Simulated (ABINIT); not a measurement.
**BAs (F-43m): G0W0 in ABINIT against the k mesh**

How does the gap of BAs (F-43m) converge in the k mesh?

Main program and level: ABINIT 10.8.3; LDA and many-body steps on it, plane waves.

### Step 1. The starting structure

It takes space group F-43m (No. 216, cubic). The conventional cell has a = 4.777 Å, b = 4.777 Å, c = 4.777 Å, α = 90.00°, β = 90.00°, γ = 90.00°. B has 4 As at 2.07 Å nearest. Nearest to As lie 4 B at 2.07 Å. Farther neighbours are not listed.

The cell and positions come from the Crystallography Open Database and are kept as given unless a step says otherwise.

### Step 2. Empty states on the mesh, 4×4×4 mesh, 98 bands

This step: ABINIT 10.8.3; DFT, LDA, plane waves, norm-conserving pseudopotentials.

The sums over transitions need many empty states on a uniform mesh; this step solves for them.

The input, run.abi:

```
acell 3*1.0 Angstrom
rprim 
  -0.000000000000 2.388500000000 2.388500000000
  2.388500000000 -0.000000000000 2.388500000000
  2.388500000000 2.388500000000 -0.000000000000
ntypat 2
znucl 5 33
natom 2
typat 1 2
xred 
  0.000000000000 0.000000000000 0.000000000000
  0.250000000000 0.250000000000 0.250000000000
pp_dirpath "pseudos"
pseudos "B.upf, As.upf"
ecut 34
ngkpt 4 4 4
nshiftk 1
shiftk 0 0 0
kptopt 1
chksymbreak 0
irdden 1
istwfk *1
nband 98
prtvol 0
optdriver 6
gwr_task "HDIAGO"
paral_kgb 0
occopt 1
indata_prefix "in"
outdata_prefix "out"
tmpdata_prefix "tmp"
```

Launch:

```sh
$ OMP_NUM_THREADS=1 mpirun -n 4 abinit run.abi > log
```

Numbers of over 12 decimals in the logs are rounded to 6 here.

Output:

```text
.Version 10.8.3 of ABINIT. v10.8.2 released Aug 2026.

 Symmetries : space group F-4 3 m (#216); Bravais cF (face-center cubic)
[... echo of the input left out ...]
== DATASET  1 ==================================================================
-   mpi_nproc: 4, omp_nthreads: 1 (-1 if OMP is not activated)

--- !DatasetInfo
iteration_state: {dtset: 1, }
dimensions: {natom: 2, nkpt: 8, mband: 98, nsppol: 1, nspinor: 1, nspden: 1, mpw: 1807, }
cutoff_energies: {ecut:  34.0, pawecutdg:  -1.0, }
[...]
Indirect band gap semiconductor
 Fundamental gap:     1.351 (eV)
   VBM:     6.440 (eV) at k: [ 0.0000E+00,  0.0000E+00,  0.0000E+00]
   CBM:     7.792 (eV) at k: [ 5.0000E-01,  5.0000E-01,  0.0000E+00]
 Direct gap:         3.265 (eV) at k: [ 0.0000E+00,  0.0000E+00,  0.0000E+00]

== END DATASET(S) ==============================================================
================================================================================

 -outvars: echo values of variables after computation  --------
           etotal      0.0000000000E+00
            nband          98
             nkpt           8
          spgroup         216
 [... the other variables as echoed above ...]

 Calculation completed.
```

It took 16 s on 4 MPI ranks of Arm Neoverse V1, shared host; peak memory 0.92 GiB; 62 s of CPU time.

This step gave:

| Property | Result |
| --- | --- |
| gap | 1.351 eV |
| k of the valence top | 0, 0, 0 |
| k of the conduction bottom | 0.5, 0.5, 0 |
| least direct gap | 3.265 eV |
| k points computed | 8 |
| lowest point of the top converged band, above the valence top | 104.1150 eV |

On this mesh the gap is 1.351 eV.

The density comes from a self-consistent run that is not shown.

### Step 3. Empty states on the mesh, 2×2×2 mesh, 33 bands

run.abi, as its differences from that of step 2:

```diff
@@ -15,3 +15,3 @@
 ecut 34
-ngkpt 4 4 4
+ngkpt 2 2 2
 nshiftk 1
@@ -20,10 +20,10 @@
 chksymbreak 0
+iscf -2
 irdden 1
 istwfk *1
-nband 98
+nband 33
+nbdbuf 4
+tolwfr 1e-09
+nstep 60
 prtvol 0
-optdriver 6
-gwr_task "HDIAGO"
-paral_kgb 0
-occopt 1
 indata_prefix "in"
```

Output:

```text
.Version 10.8.3 of ABINIT. v10.8.2 released Aug 2026.

 Symmetries : space group F-4 3 m (#216); Bravais cF (face-center cubic)
[... echo of the input left out ...]
== DATASET  1 ==================================================================
-   mpi_nproc: 4, omp_nthreads: 1 (-1 if OMP is not activated)
-    --> not optimal distribution: autoparal keyword recommended in input file <--

--- !DatasetInfo
iteration_state: {dtset: 1, }
dimensions: {natom: 2, nkpt: 3, mband: 33, nsppol: 1, nspinor: 1, nspden: 1, mpw: 1807, }
cutoff_energies: {ecut:  34.0, pawecutdg:  -1.0, }
[...]
0.76502    0.76502    0.76502    0.92344    1.32116    1.32116    1.32116    1.59066
   1.59066    1.59066    1.62533    1.62533    1.62533    1.64722    1.64722    2.01437
   2.05885
 prteigrs : prtvol=0 or 1, do not print more k-points.

== END DATASET(S) ==============================================================
================================================================================

 -outvars: echo values of variables after computation  --------
            nband          33
             nkpt           3
          spgroup         216
 [... the other variables as echoed above ...]

 Calculation completed.
```

Run time: 3.1 s. Hardware: 4 MPI ranks; peak memory 0.22 GiB.

This step gave:

```yaml
gap: 1.352 eV
k_of_the_valence_top: 0, 0, 0
k_of_the_conduction_bottom: 0.5, 0.5, 0
least_direct_gap: 3.265 eV
k_points_computed: 3
lowest_point_of_the_top_converged_band_above_the_valence_top: 35.78 eV
```

On this mesh the gap is 1.352 eV.

### Step 4. Empty states on the mesh, 6×6×6 mesh, 33 bands

run.abi, as its differences from that of step 3:

```diff
@@ -15,3 +15,3 @@
 ecut 34
-ngkpt 2 2 2
+ngkpt 6 6 6
 nshiftk 1
```

Output:

```text
.Version 10.8.3 of ABINIT. v10.8.2 released Aug 2026.

 Symmetries : space group F-4 3 m (#216); Bravais cF (face-center cubic)
[... echo of the input left out ...]
== DATASET  1 ==================================================================
-   mpi_nproc: 4, omp_nthreads: 1 (-1 if OMP is not activated)

--- !DatasetInfo
iteration_state: {dtset: 1, }
dimensions: {natom: 2, nkpt: 16, mband: 33, nsppol: 1, nspinor: 1, nspden: 1, mpw: 1807, }
cutoff_energies: {ecut:  34.0, pawecutdg:  -1.0, }
[...]
0.76502    0.76502    0.76502    0.92344    1.32116    1.32116    1.32116    1.59066
   1.59066    1.59066    1.62533    1.62533    1.62533    1.64722    1.64722    2.01437
   2.05885
 prteigrs : prtvol=0 or 1, do not print more k-points.

== END DATASET(S) ==============================================================
================================================================================

 -outvars: echo values of variables after computation  --------
            nband          33
             nkpt          16
          spgroup         216
 [... the other variables as echoed above ...]

 Calculation completed.
```

Wall time 6.8 s (4 MPI ranks); peak memory 0.25 GiB; 27 s of CPU time.

Numbers from this step:

```yaml
gap: 1.245 eV
k_of_the_valence_top: 0, 0, 0
k_of_the_conduction_bottom: 0.3333, 0.3333, 0
least_direct_gap: 3.265 eV
k_points_computed: 16
lowest_point_of_the_top_converged_band_above_the_valence_top: 33.79 eV
```

On this mesh the gap is 1.245 eV.

### Step 5. Screening, 2×2×2 mesh, 29 bands, screening to 130.6 eV

The RPA dielectric matrix is built and inverted for each q.

This step: RPA screening on LDA, plane waves, norm-conserving pseudopotentials.

run.abi, as its differences from that of step 4:

```diff
@@ -15,3 +15,3 @@
 ecut 34
-ngkpt 6 6 6
+ngkpt 2 2 2
 nshiftk 1
@@ -20,10 +20,11 @@
 chksymbreak 0
-iscf -2
-irdden 1
 istwfk *1
-nband 33
-nbdbuf 4
-tolwfr 1e-09
-nstep 60
-prtvol 0
+occopt 1
+irdwfk 1
+optdriver 3
+nband 29
+ecuteps 4.8
+inclvkb 2
+awtr 1
+symchi 1
 indata_prefix "in"
```

Output:

```text
.Version 10.8.3 of ABINIT. v10.8.2 released Aug 2026.

 Symmetries : space group F-4 3 m (#216); Bravais cF (face-center cubic)
[... echo of the input left out ...]
== DATASET  1 ==================================================================
-   mpi_nproc: 4, omp_nthreads: 1 (-1 if OMP is not activated)

--- !DatasetInfo
iteration_state: {dtset: 1, }
dimensions: {natom: 2, nkpt: 3, mband: 29, nsppol: 1, nspinor: 1, nspden: 1, mpw: 1807, }
cutoff_energies: {ecut:  34.0, pawecutdg:  -1.0, }
electrons: {nelect:   1.80000000E+01, charge:   0.00000000E+00, occopt:   1.00000000E+00, tsmear:   1.00000000E-02, }

 SCREENING: Calculation of the susceptibility and dielectric matrices

 Based on a program developped by R.W. Godby, V. Olevano, G. Onida, and L. Reining.
 Incorporated in ABINIT by V. Olevano, G.-M. Rignanese, and M. Torrent.
.Using double precision arithmetic ; gwpc =  8

[... cell and pseudopotentials left out ...]
--------------------------------------------------------------------------------

 ==== K-mesh for the wavefunctions ====
 Number of points in the irreducible wedge :     3
[... list of points left out ...]
 Together with 24 symmetry operations and time-reversal symmetry
 yields     8 points in the full Brillouin Zone.

 ==== Q-mesh for the screening function ====
 Number of points in the irreducible wedge :     3
[... list of points left out ...]
 Together with 24 symmetry operations and time-reversal symmetry
 yields     8 points in the full Brillouin Zone.

 setmesh: FFT mesh size selected  =    24x   24x   24
          total number of points  =        13824

 vcoul_init : cutoff-mode = AUXILIARY_FUNCTION
 q-points for optical limit:   1
     1)      0.000010    0.000020    0.000030

- screening: taking advantage of time-reversal symmetry
- Maximum band index for partially occupied states nbvw = 9
- Remaining bands to be divided among processors   nbcw = 20
- Number of bands treated by each node ~5

 Number of electrons calculated from density =   18.0000; Expected =   18.0000
 average of density, n =  0.097875
 r_s =    1.3461
 omega_plasma =   30.1780 [eV]

 calculating chi0 at frequencies [eV] :
  1    0.000000E+00    0.000000E+00
  2    0.000000E+00    3.017802E+01

--------------------------------------------------------------------------------
  q-point number  1        q = ( 0.000000, 0.000000, 0.000000) [r.l.u.]
--------------------------------------------------------------------------------
[... chi0 elements left out ...]
 For q-point:  0.000010 0.000020 0.000030
  dielectric constant =  29.9247
  dielectric constant without local fields =  34.2981

  Average fulfillment of the sum rule on Im[epsilon] for q-point    1 :     29.27  [%]
[... wings left out ...]
  q-point number  2        q = ( 0.500000, 0.000000, 0.000000) [r.l.u.]
--------------------------------------------------------------------------------
[... chi0 elements left out ...]
  Average fulfillment of the sum rule on Im[epsilon] for q-point    2 :     40.75  [%]

 [... 1 further q-points ...]
```

The job ended after 2.3 s (4 MPI ranks; peak memory 0.08 GiB).

Numbers from this step:

| Property | Result |
| --- | --- |
| ε∞ with local fields, on this mesh, along the program's q direction | 29.92 |
| the same without local fields | 34.30 |
| plasma frequency | 30.18 eV |
| plane waves in the screening matrix | 89 |

Local fields lower ε∞ by 13 %. On a Γ-centred mesh this coarse the value itself is usually too large, while a short band sum pulls it down.

### Step 6. 2×2×2

This step: G0W0 on LDA, plane waves, norm-conserving pseudopotentials.

run.abi, as its differences from that of step 5:

```diff
@@ -23,8 +23,17 @@
 irdwfk 1
-optdriver 3
+optdriver 4
 nband 29
+gwcalctyp 0
+ecutsigx 34
+symsigma 1
+nkptgw 2
+kptgw 
+  0.0000000000 0.0000000000 0.0000000000
+  0.5000000000 0.5000000000 0.0000000000
+bdgw 
+  7 12
+  8 11
 ecuteps 4.8
-inclvkb 2
-awtr 1
-symchi 1
+irdscr 1
+ppmodel 1
 indata_prefix "in"
```

Output:

```text
.Version 10.8.3 of ABINIT. v10.8.2 released Aug 2026.

 Symmetries : space group F-4 3 m (#216); Bravais cF (face-center cubic)
[... echo of the input left out ...]
== DATASET  1 ==================================================================
-   mpi_nproc: 4, omp_nthreads: 1 (-1 if OMP is not activated)

--- !DatasetInfo
iteration_state: {dtset: 1, }
dimensions: {natom: 2, nkpt: 3, mband: 29, nsppol: 1, nspinor: 1, nspden: 1, mpw: 1807, }
cutoff_energies: {ecut:  34.0, pawecutdg:  -1.0, }
electrons: {nelect:   1.80000000E+01, charge:   0.00000000E+00, occopt:   1.00000000E+00, tsmear:   1.00000000E-02, }

 SIGMA: Calculation of the GW corrections

 Based on a program developped by R.W. Godby, V. Olevano, G. Onida, and L. Reining.
 Incorporated in ABINIT by V. Olevano, G.-M. Rignanese, and M. Torrent.
.Using double precision arithmetic ; gwpc =  8

[... cell and pseudopotentials left out ...]
--------------------------------------------------------------------------------

 ==== K-mesh for the wavefunctions ====
 Number of points in the irreducible wedge :     3
[... list of points left out ...]
 Together with 24 symmetry operations and time-reversal symmetry
 yields     8 points in the full Brillouin Zone.

 ==== Q-mesh for screening function ====
 Number of points in the irreducible wedge :     3
[... list of points left out ...]
 Together with 24 symmetry operations and time-reversal symmetry
 yields     8 points in the full Brillouin Zone.

 vcoul_init : cutoff-mode = AUXILIARY_FUNCTION
 q-points for optical limit:   1
     1)      0.000010    0.000020    0.000030
 setmesh: FFT mesh size selected  =    36x   36x   36
          total number of points  =        46656

 Number of electrons calculated from density =   18.0000; Expected =   18.0000
 average of density, n =  0.097875
 r_s =    1.3461
 omega_plasma =   30.1780 [eV]

 === KS Band Gaps ===
  >>>> For spin  1
   Minimum direct gap =   3.2646 [eV], located at k-point      :   0.0000  0.0000  0.0000
   Fundamental gap    =   1.3515 [eV], Top of valence bands at :   0.0000  0.0000  0.0000
                                       Bottom of conduction at :   0.5000  0.5000  0.0000
 SIGMA fundamental parameters:
 PLASMON POLE MODEL  1
 number of plane-waves for SigmaX                 1807
 number of plane-waves for SigmaC and W             89
 number of plane-waves for wavefunctions          1807
 number of bands                                    29
 number of independent spin polarizations            1
 number of spinorial components                      1
 number of k-points in IBZ                           3
 number of q-points in IBZ                           3
 number of symmetry operations                      24
 number of k-points in BZ                            8
 number of q-points in BZ                            8
 number of frequencies for dSigma/dE                 9
 frequency step for dSigma/dE [eV]                0.25
 number of omega for Sigma on real axis              0
 max omega for Sigma on real axis  [eV]           0.00
 zcut for avoiding poles [eV]                     0.10

 EPSILON^-1 parameters (SCR file):
 dimension of the eps^-1 matrix on file             89
 dimension of the eps^-1 matrix used                89
 number of plane-waves for wavefunctions          1807
 number of bands                                    29
 number of q-points in IBZ                           3
 number of frequencies                               2
 number of real frequencies                          1
 number of imag frequencies                          1

 matrix elements of self-energy operator (all in [eV])

 Perturbative Calculation

--- !SelfEnergy_ee
iteration_state: {dtset: 1, }
kpoint     : [   0.000,    0.000,    0.000, ]
spin       : 1
KS_gap     :    3.265
QP_gap     :    4.134
Delta_QP_KS:    0.869
data: !SigmaeeData |
     Band     E0 <VxcDFT>   SigX SigC(E0)      Z dSigC/dE  Sig(E)    E-E0       E
        7   6.440 -13.995 -16.352   2.674   0.818  -0.222 -13.735   0.260   6.700
        8   6.440 -13.995 -16.352   2.674   0.818  -0.222 -13.735   0.260   6.700
        9   6.440 -13.995 -16.352   2.674   0.818  -0.222 -13.735   0.260   6.700
       10   9.705 -12.803  -7.434  -3.998   0.823  -0.215 -11.674   1.129  10.834
       11   9.705 -12.803  -7.434  -3.998   0.823  -0.215 -11.674   1.129  10.834
       12   9.705 -12.803  -7.434  -3.998   0.823  -0.215 -11.674   1.129  10.834

--- !SelfEnergy_ee
iteration_state: {dtset: 1, }
kpoint     : [   0.500,    0.500,    0.000, ]
spin       : 1
KS_gap     :    5.421
QP_gap     :    6.483
Delta_QP_KS:    1.063
data: !SigmaeeData |
     Band     E0 <VxcDFT>   SigX SigC(E0)      Z dSigC/dE  Sig(E)    E-E0       E
        8   2.371 -12.942 -16.068   3.170   0.811  -0.233 -12.906   0.036   2.407
        9   2.371 -12.942 -16.068   3.170   0.811  -0.233 -12.906   0.036   2.407
       10   7.792 -11.240  -5.735  -4.187   0.834  -0.200 -10.141   1.099   8.890
       11   7.889 -10.993  -5.625  -4.158   0.830  -0.205  -9.989   1.004   8.893

== END DATASET(S) ==============================================================
================================================================================

 -outvars: echo values of variables after computation  --------
           etotal      0.0000000000E+00
            nband          29
             nkpt           3
          spgroup         216
 [... the other variables as echoed above ...]

 Calculation completed.
```

Run time: 2.4 s. Hardware: 4 MPI ranks; peak memory 0.09 GiB; 9.3 s of CPU time.

Numbers from this step:

```
G0W0 gap on the points computed              : 2.190 eV
starting gap on the mesh                     : 1.352 eV
k of the valence top                         : 0, 0, 0
k of the conduction bottom                   : 0.5, 0.5, 0
Z at the valence top                         : 0.818
Z at the conduction bottom                   : 0.834
least direct G0W0 gap on the computed points : 4.134 eV
```

### Step 7. Screening, 4×4×4 mesh, 29 bands, screening to 130.6 eV

This step: RPA screening on LDA, plane waves, norm-conserving pseudopotentials.

run.abi, as its differences from that of step 6:

```diff
@@ -15,3 +15,3 @@
 ecut 34
-ngkpt 2 2 2
+ngkpt 4 4 4
 nshiftk 1
@@ -23,17 +23,8 @@
 irdwfk 1
-optdriver 4
+optdriver 3
 nband 29
-gwcalctyp 0
-ecutsigx 34
-symsigma 1
-nkptgw 2
-kptgw 
-  0.0000000000 0.0000000000 0.0000000000
-  0.5000000000 0.5000000000 0.0000000000
-bdgw 
-  7 12
-  8 11
 ecuteps 4.8
-irdscr 1
-ppmodel 1
+inclvkb 2
+awtr 1
+symchi 1
 indata_prefix "in"
```

Output:

```text
.Version 10.8.3 of ABINIT. v10.8.2 released Aug 2026.

 Symmetries : space group F-4 3 m (#216); Bravais cF (face-center cubic)
[... echo of the input left out ...]
== DATASET  1 ==================================================================
-   mpi_nproc: 4, omp_nthreads: 1 (-1 if OMP is not activated)

--- !DatasetInfo
iteration_state: {dtset: 1, }
dimensions: {natom: 2, nkpt: 8, mband: 29, nsppol: 1, nspinor: 1, nspden: 1, mpw: 1807, }
cutoff_energies: {ecut:  34.0, pawecutdg:  -1.0, }
electrons: {nelect:   1.80000000E+01, charge:   0.00000000E+00, occopt:   1.00000000E+00, tsmear:   1.00000000E-02, }

 SCREENING: Calculation of the susceptibility and dielectric matrices

 Based on a program developped by R.W. Godby, V. Olevano, G. Onida, and L. Reining.
 Incorporated in ABINIT by V. Olevano, G.-M. Rignanese, and M. Torrent.
.Using double precision arithmetic ; gwpc =  8

[... cell and pseudopotentials left out ...]
--------------------------------------------------------------------------------

 ==== K-mesh for the wavefunctions ====
 Number of points in the irreducible wedge :     8
[... list of points left out ...]
 Together with 24 symmetry operations and time-reversal symmetry
 yields    64 points in the full Brillouin Zone.

 ==== Q-mesh for the screening function ====
 Number of points in the irreducible wedge :     8
[... list of points left out ...]
 Together with 24 symmetry operations and time-reversal symmetry
 yields    64 points in the full Brillouin Zone.

 setmesh: FFT mesh size selected  =    24x   24x   24
          total number of points  =        13824

 vcoul_init : cutoff-mode = AUXILIARY_FUNCTION
 q-points for optical limit:   1
     1)      0.000010    0.000020    0.000030

- screening: taking advantage of time-reversal symmetry
- Maximum band index for partially occupied states nbvw = 9
- Remaining bands to be divided among processors   nbcw = 20
- Number of bands treated by each node ~5

 Number of electrons calculated from density =   18.0000; Expected =   18.0000
 average of density, n =  0.097875
 r_s =    1.3461
 omega_plasma =   30.1780 [eV]

 calculating chi0 at frequencies [eV] :
  1    0.000000E+00    0.000000E+00
  2    0.000000E+00    3.017802E+01

--------------------------------------------------------------------------------
  q-point number  1        q = ( 0.000000, 0.000000, 0.000000) [r.l.u.]
--------------------------------------------------------------------------------
[... chi0 elements left out ...]
 For q-point:  0.000010 0.000020 0.000030
  dielectric constant =  14.0796
  dielectric constant without local fields =  15.4581

  Average fulfillment of the sum rule on Im[epsilon] for q-point    1 :     31.15  [%]
[... wings left out ...]
  q-point number  2        q = ( 0.250000, 0.000000, 0.000000) [r.l.u.]
--------------------------------------------------------------------------------
[... chi0 elements left out ...]
  Average fulfillment of the sum rule on Im[epsilon] for q-point    2 :     47.53  [%]

 [... 6 further q-points ...]
```

The job ended after 4.5 s (4 MPI ranks; peak memory 0.37 GiB; 18 s of CPU time).

This step gave:

```
ε∞ with local fields, on this mesh, along the program's q direction : 14.08
the same without local fields                                       : 15.46
plasma frequency                                                    : 30.18 eV
plane waves in the screening matrix                                 : 89
```

[end of part 1 of 2]

[Paths, hosts, dates, memory and timing lines, banners, echoed tables and standing remarks are left out of the program output.]

[Logs are printed without paths, hosts, clocks, repeated set-up lines and the standing remarks that a program may print on its own settings, such as how far it seeks lower states.]

[Runs of the session that timed out or met a known fault of the program may be left out.]

[Hosts, paths, dates, database ids (printed as entryN), source tags and the programs' standing remarks are cut or masked in the printed files.]

[G0W0 gaps are taken among the corrected bands and points alone; a level outside them can change the order at an edge.]

[Where the unnamed code stands beside ABINIT at settings called matched, ABINIT's density can come from a denser mesh and the files from another edition; pairs whose starting gaps differed by over 0.03 eV were left out, so agreement reads better than it is.]
